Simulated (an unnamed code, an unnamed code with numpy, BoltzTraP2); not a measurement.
Records of electronic-structure calculations.

```
! title: RbLuSe2: polar coupling, polarons and model mobilities
! method: DFT PBEsol, scalar-relativistic, plane waves, PAW
! program: the unnamed code and the unnamed code with numpy post-processing
! settings of one run: cutoff 420 eV, 9×9×9 k-mesh, fixed occupations
! cost: 3 runs, 13 min in all on 2 threads of Intel Xeon 6975P-C (Granite Rapids), shared host (the runs of this entry)
! notes: The continuum model cannot tell whether a carrier traps itself on a few atoms, as holes do in many halides and oxides. Two models stand side by side: the polaron model dresses the carrier and counts polar modes alone, while the relaxation-time model keeps the bare mass and adds acoustic and impurity scattering, so their mobilities need not agree. Hellwarth’s formula also reads low where kT is well under the phonon energy, by about 3kT/2ħω. These are closed-form models on parabolic, isotropic bands, good for trends. They leave out intervalley, optical deformation and piezoelectric scattering, so where polar coupling is weak the mobilities can be several times too high, for holes up to ten times. [rest of the remark cut]
! electron polaron: α = 1.76, binding 41.3 meV, Hellwarth mobility (polar modes) 35.7 cm²/Vs at 300 K
! hole polaron: α = 2, binding 47.1 meV, Hellwarth mobility (polar modes) 21.8 cm²/Vs at 300 K
! electron mobility, model, 300 K, 1e17 cm⁻³: 48.3 cm²/Vs
! hole mobility, model, 300 K, 1e17 cm⁻³: 31.9 cm²/Vs
! electron hydrogenic level: 38.9 meV, effective-mass donor or acceptor, conductivity mass and static constant
! electron bohr radius: 14.7 Å
! hole hydrogenic level: 53.4 meV, effective-mass donor or acceptor, conductivity mass and static constant
! hole bohr radius: 10.7 Å
! Fröhlich estimate of the gap shift: -85.7 meV, zero-point, weak-coupling estimate
! Wannier exciton binding: 106, 22.5 meV, with eps_inf and with eps_static
CELL_PARAMETERS angstrom
2.04590 1.18120 7.84640
-2.04590 1.18120 7.84640
0.00000 -2.36240 7.84640
ATOMIC_POSITIONS crystal
Rb 0.00000 0.00000 0.00000
Lu 0.50000 0.50000 0.50000
Se 0.23143 0.23143 0.23143
Se 0.76857 0.76857 0.76857
```

[Launcher and loader lines and one remark on files are left out of these logs.]

[Logs are printed without paths, hosts, clocks, repeated set-up lines and the standing remarks that a program may print on its own settings, such as how far it seeks lower states.]

[Hosts, paths, dates, database ids (printed as entryN), source tags and the programs' standing remarks are cut or masked in the printed files.]
